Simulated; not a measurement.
# Rb_Sr (0) in a 54-atom cell of SrO (Fm-3m), part 2 of 2

How does the lattice of SrO (Fm-3m) respond to Rb_Sr at charge 0, and which states lie at the filling edge? The model is a cell of 54 host atoms with 1 Sr taken out and 1 Rb put in.

Plane-wave PAW DFT, r2SCAN; relaxation and single points of a defect supercell.

So far: Set-up; Relaxing the atoms, r2SCAN.

## (3) Single point on the relaxed structure

Level of this step: plane-wave PAW DFT, r2SCAN; single point of a neutral defect supercell on the structure relaxed with r2SCAN; PAW set soft_1.

Defect states can disperse in a cell of this size, so the energy is taken again at a 2×2×2 shifted mesh, on the relaxed structure. This run also reports how far each state near the gap is spread, and the spin density at the nuclei.

The sampling is now a 2×2×2 shifted mesh.

File q0_M1.point/input.yaml:

```yaml
crystal:
  checkpoint: "../q0_M1.relax.run"
  host: checkpoint
basis:
  ecutwfc: 500
  xc_grid: 2
hamiltonian:
  xc: r2scan
  pseudopotentials: { kind: paw, paw: { folder: soft_1 } }
kpoints:
  mp_grid: { grid: [2, 2, 2], shift: [0.5, 0.5, 0.5] }
magnetization:
  spin_polarized: true
  initial_magnetization: 1
  spin_locking: { lock_magnetization: hard }
scf:
  occupations: { method: fermi_dirac, width: 0.01 }
  max_iter: 60
output:
  forces: true
  eigenvalues: true
  charged_corrections:
    epsilon: 3.86
    static_epsilon: 21.43
    defect_position: [0.5, 0.5, 0.5]
  eigenstates: { localisation: true }
  populations: true
  efg: {}
checkpoint:
  read: "../q0_M1.relax.run"
  write: "../q0_M1.point.run"
  compress: false
  write_wavefunctions: false
  write_every: 100000
```

On the command line:

```bash
dft run input.yaml --threads 4 --pin off --max-ram 15073MiB --backend cpu --events-out ev --progress --plain --runs-dir out
```

Numbers of over 12 decimals in the logs are rounded to 6 here.

Log:

```text
[...]
crystal.checkpoint: the structure is that of <dir>, a `relax` run, at its step 4: its result, under r2scan at a charge of 0 e; 54 atoms read, 0 with a starting moment; crystal.structure_sha256 for this input is
Rb, Sr: output.efg is read without spin–orbit coupling, which moves field gradients at and beside such atoms by some per cent and up to a factor of two; PAW files take it under magnetization.noncollinear and magnetization.spin_orbit
[...]
Crystal: 54 atoms, lattice volume = 927.516 Å³
Basis set: ecut = 500 eV, 23505 PW (Γ), exchange–correlation on 160×160×160 points (8 copies of the dense FFT grid, shifted against one another)
Bands: 270, of which v1, the nominal top of the filled ones, is band 216 counted from 1 (215 counted from 0)
Symmetry: 1 space group operations
[...]
k-points: 4 of 8 (time reversal used)
[...]
Stability of the state it starts from, as read at its close in the collinear treatment: not read, because the mixer in use, unlike msr1, does not test its closes by its own steps (another_mixer); its run was given moments
Starting moments: Σ|m| = 1 μB on 54 of 54 sites; this step starts from the density that it was given
[...]
SCF iter   1: F=—  HF=-111148.719854 eV  |F-HF|=—  |Δ(HF+E_count)|=         —  Δρ=2.68e-3 (↑2.51e-4 ↓2.68e-3)  dr2=8.03e-2  dr2_τ=1.17e-3  dr2_m=1.52e-2  M=1.000 μB ∫|m|=1.203 μB  β_m=1.20  ethr=1.85e-5  ⟨swp⟩=9.8  Hψ=20350  notcnv=0  defer=14
[...]
spin=Collinear: Kerker preconditioning applied to the charge; magnetization (m = ρ↑ − ρ↓) channel mixes plain (no charge-response kernel on spin).
SCF iter   2: F=—  HF=-111148.721361 eV  |F-HF|=—  |Δ(HF+E_count)|=   1.51e-3  Δρ=2.47e-3 (↑8.60e-4 ↓2.47e-3)  dr2=1.40e-1  dr2_τ=5.60e-4  dr2_m=6.21e-3  M=1.000 μB ∫|m|=1.205 μB  β_m=1.20  ethr=1.85e-5  ⟨swp⟩=2.2  Hψ=4148  notcnv=0  defer=191  κ⁻¹=1.0e0(r=1)
[...]
SCF iter  27: F=-111148.724701 eV  HF=-111148.724701 eV  |F-HF|=1.22e-9  |Δ(HF+E_count)|=  4.37e-10  Δρ=2.86e-7 (↑1.61e-7 ↓2.86e-7)  dr2=2.11e-9  dr2_τ=2.06e-11  dr2_m=1.09e-10  M=1.000 μB ∫|m|=1.192 μB  ethr=1.00e-12  ⟨swp⟩=2.0  Hψ=3709  notcnv=0
SCF 1 converged in 27 iterations: F = -111148.724701 eV  dr2 = 2.11e-9
[...]
this state was not tested for a lower state beside it, because the mixer in use, unlike msr1, does not test its closes by its own steps (another_mixer; see scf.mixing.algorithm and scf.lower_state_search)
SCF converged after 27 iterations
Magnetization: 1.0000 μB (216.0000 up, 215.0000 down)
Absolute magnetization: 1.1906 μB (∫|ρ↑−ρ↓|, with the PAW one-centre terms)
[...]
Per-site moments (μB) at R_I (Å): [(-0.000244405, 1.063729), (0.143551, 1.058575), (-0.000236465, 1.063051), [... 51 left out ...]
Free energy (F): -111148.724701 eV
[...]
Internal energy: -111148.716566 eV  (E = F + TS)
E sigma→0 (E₀):  -111148.720634 eV
Entropy (-TS):   -0.008135 eV (-0.151 meV/atom)
Fermi energy:    7.440262 (↑ 9.450526, ↓ 7.440260) eV
[...]
--- Forces (eV/Å), atoms counted from 1 ---
  atom   1  Sr    -0.01320387     0.01256095    -0.01792147
  atom   2  O     -0.00190287     0.00010592     0.00301919
  [... 18 atoms left out ...]
  atom  21  Sr    -0.01156786     0.00497305    -0.01101248
  [... 3 atoms left out ...]
  atom  25  Sr     0.00897537    -0.02652740    -0.00769684
  [... 1 atom left out ...]
  atom  27  Rb     0.00044353    -0.00098889     0.00062115
  [... 2 atoms left out ...]
  atom  30  O      0.00413822    -0.00142104     0.01614199
  [... 3 atoms left out ...]
  atom  34  O     -0.00326159     0.04821251     0.00128219
  [... 1 atom left out ...]
  atom  36  O     -0.01923163     0.00657107    -0.00150163
  [... 6 atoms left out ...]
  atom  43  Sr    -0.01020513     0.00136209     0.01320522
  [... 2 atoms left out ...]
  atom  46  O      0.02236742    -0.00408731     0.00298903
  [... 1 atom left out ...]
  atom  48  O      0.00165502    -0.04718772    -0.00143687
  [... 3 atoms left out ...]
  atom  52  O     -0.00124126     0.00244435    -0.01959367
  [... 2 atoms left out ...]
  max |Σ_I F_I| component: 3.05e-3 eV/Å
--- PAW observables at the nuclei: V_zz in 10²¹ V/m², potentials from the cell's mean, atoms counted from 1 ---
  [... 40 lines on atoms farther from the defect left out ...]
  atom  21  Sr V_zz =    +2.044237   η = 0.7845   by run symmetry: allowed
            electrostatic potential = -5511.190915 V   contact ρ = 414135.811010 e/Å³   contact ρ_s (e/Å³): all electrons -0.066579, valence -0.063788
  [... 6 lines on atoms farther from the defect left out ...]
  atom  25  Sr V_zz =    +2.116488   η = 0.7191   by run symmetry: allowed
[...]
atom  27  Rb V_zz =    -2.376857   η = 0.2782   by run symmetry: allowed
[...]
atom  30  O  V_zz =    +1.505551   η = 0.2351   by run symmetry: allowed
[...]
atom  34  O  V_zz =    +2.030389   η = 0.1471   by run symmetry: allowed
[...]
atom  36  O  V_zz =    +1.472912   η = 0.2476   by run symmetry: allowed
[...]
atom  43  Sr V_zz =    +1.981815   η = 0.8551   by run symmetry: allowed
[...]
atom  46  O  V_zz =    +1.471572   η = 0.2471   by run symmetry: allowed
[...]
atom  48  O  V_zz =    +2.015110   η = 0.1480   by run symmetry: allowed
[...]
atom  52  O  V_zz =    +1.507979   η = 0.2359   by run symmetry: allowed
[...]
--- Band table (eV; the first three rows and the last of 8) ---
[...]
[... further k-points left out ...]
--- Löwdin populations: 54 sites ---
  site symbol       q [e]    m [muB]
     0     Sr      8.3317    -0.0003
     1      O      7.3104     0.1509
  [... 18 atoms left out ...]
    20     Sr      8.3247    -0.0014
  [... 3 atoms left out ...]
    24     Sr      8.3244    -0.0015
  [... 1 atom left out ...]
    26     Rb      8.2320     0.0036
  [... 2 atoms left out ...]
    29      O      7.3228     0.1159
  [... 3 atoms left out ...]
    33      O      7.3117     0.1361
  [... 1 atom left out ...]
    35      O      7.3235     0.1147
  [... 6 atoms left out ...]
    42     Sr      8.3248    -0.0013
  [... 2 atoms left out ...]
    45      O      7.3234     0.1148
  [... 1 atom left out ...]
    47      O      7.3119     0.1358
  [... 3 atoms left out ...]
    51      O      7.3225     0.1164
  [... 2 atoms left out ...]
  spilling = 0.017683 (of n_electrons = 431.000000)
```

The job ended after 8.6 min (4 threads of Arm Neoverse V1, shared host; peak memory 6.4 GiB; 32 min of CPU time).

Under r2SCAN at a 2×2×2 shifted mesh the largest force component on this structure is 0.05 eV/Å.

States next to the filling edge at the first k-point, on the run's own zero (eigenstates.tsv). The participation number counts the atoms that a state is spread over, of 54; bands count from 0.

| spin | band | energy (eV) | occupation | participation | largest share on | share |
| --- | --- | --- | --- | --- | --- | --- |
| down | 208 | 7.270 | 1.00 | 24.4 | O20 | 0.06 |
| down | 209 | 7.271 | 1.00 | 23.5 | O8 | 0.08 |
| down | 210 | 7.305 | 1.00 | 22.1 | O4 | 0.06 |
| down | 211 | 7.358 | 1.00 | 26.0 | O42 | 0.05 |
| down | 212 | 7.358 | 1.00 | 26.0 | O18 | 0.05 |
| down | 213 | 7.401 | 0.98 | 11.6 | O46 | 0.12 |
| down | 214 | 7.458 | 0.15 | 9.6 | O36 | 0.14 |
| down | 215 | 7.464 | 0.08 | 9.2 | O34 | 0.20 |
| down | 216 | 11.770 | 0.00 | 48.2 | Sr53 | 0.03 |
| down | 217 | 11.826 | 0.00 | 48.7 | Sr11 | 0.03 |
| down | 218 | 11.830 | 0.00 | 48.9 | Sr7 | 0.03 |
| up | 210 | 7.246 | 1.00 | 25.4 | O22 | 0.06 |
| up | 211 | 7.249 | 1.00 | 22.0 | O28 | 0.08 |
| up | 212 | 7.251 | 1.00 | 20.7 | O28 | 0.09 |
| up | 213 | 7.255 | 1.00 | 23.8 | O40 | 0.07 |
| up | 214 | 7.346 | 1.00 | 24.5 | O42 | 0.06 |
| up | 215 | 7.346 | 1.00 | 24.3 | O28 | 0.06 |
| up | 216 | 11.770 | 0.00 | 48.2 | Sr53 | 0.03 |
| up | 217 | 11.826 | 0.00 | 48.7 | Sr11 | 0.03 |
| up | 218 | 11.830 | 0.00 | 48.9 | Sr7 | 0.03 |
| up | 219 | 12.308 | 0.00 | 48.8 | Sr13 | 0.03 |
| up | 220 | 12.309 | 0.00 | 48.9 | Sr17 | 0.03 |

Valence electrons by atom (Löwdin), nearest atoms first, with the excess over far atoms of the same element, which can also hold differences between inequivalent host sites (the log counts sites from 0):

```csv
atom,distance from the centre (Å),electrons,excess
Rb27,0.01,8.232,-
O46,2.75,7.323,-0.040
O52,2.75,7.323,-0.041
O30,2.75,7.323,-0.040
O34,2.75,7.312,-0.051
O48,2.76,7.312,-0.051
O36,2.76,7.323,-0.040
Sr43,3.64,8.325,-0.004
```

The largest moments in the atoms' spheres: O2 0.14, O34 0.13, O48 0.12, O52 0.11, O30 0.11, O46 0.11 μB.

Isotropic hyperfine couplings from the contact spin densities (Fermi contact term with core polarisation, no dipolar part), the largest:

```csv
atom,isotope,distance from the centre (Å),contact spin density (e/Å³),A (MHz)
Rb27,85Rb,0.01,-0.265,-17.0
O2,17O,7.73,0.127,-11.4
O34,17O,2.75,0.108,-9.7
O48,17O,2.76,0.107,-9.6
O52,17O,2.75,0.0912,-8.2
O30,17O,2.75,0.0908,-8.2
O46,17O,2.75,0.0900,-8.1
O36,17O,2.76,0.0897,-8.1
Sr13,87Sr,5.17,-0.0937,2.7
Sr41,87Sr,5.18,-0.0935,2.7
```

From the caveats of place-levels on the r2SCAN run of this state at a 2×2×2 shifted mesh, each cut to its opening words:

- charge 0 (1 μB): its alignment with the host at atomic sites is doubtful: the cell is too small to show whether the defect's potential has decayed: take a larger one
- charge 0 (1 μB): flagged: stability check not made

## (4) What came out

```
charge                                                                 : 0
total moment                                                           : 1.00 μB, locked in the input
energy gained in the first finished relaxation of this state as set up : 1.24 eV, from the randomly displaced start
largest displacement from the ideal sites                              : 0.18 Å
neighbours of Rb27                                                     : O 2.75, O 2.75, O 2.75, O 2.75, O 2.76, O 2.76 Å
move of Rb27 off its site                                              : 0.00 Å
states at the filling edge                                             : filled in part
largest moment in an atom's sphere                                     : 0.14 μB on O2
```

In words: At charge 0 the cell relaxes by 1.24 eV from its start (a figure that depends in part on that start) in its first finished relaxation; after the last one (r2SCAN) atoms stand up to 0.18 Å from the ideal sites. place-levels (r2SCAN) holds charge 0 at 1 μB, and puts (+1/0) at 0.00 eV (with band filling) and (0/−1) at 0.14 eV above the valence top, with a gap of 3.80 eV. The energy fell by 1.242 eV from the randomly displaced start; against the sites as typed, O34 ends farthest off, by 0.18 Å, once the mean shift is taken out. Under r2SCAN at a 2×2×2 shifted mesh, some levels at the filling edge are filled in part, under a smearing of 0.01 eV. Keep in mind: r2SCAN makes the gap too small and tends to spread out bound carriers.

[Logs are printed without paths, hosts, clocks, repeated set-up lines and the standing remarks that a program may print on its own settings, such as how far it seeks lower states.]

[Hosts, paths, dates, database ids (printed as entryN), source tags and the programs' standing remarks are cut or masked in the printed files.]

[A defect's name tells the site on which it was built; relaxed atoms can leave that site.]

[For some hosts the program warned that the k-mesh of the response run may be too coarse for force constants and the static dielectric constant; such warnings are not shown here.]
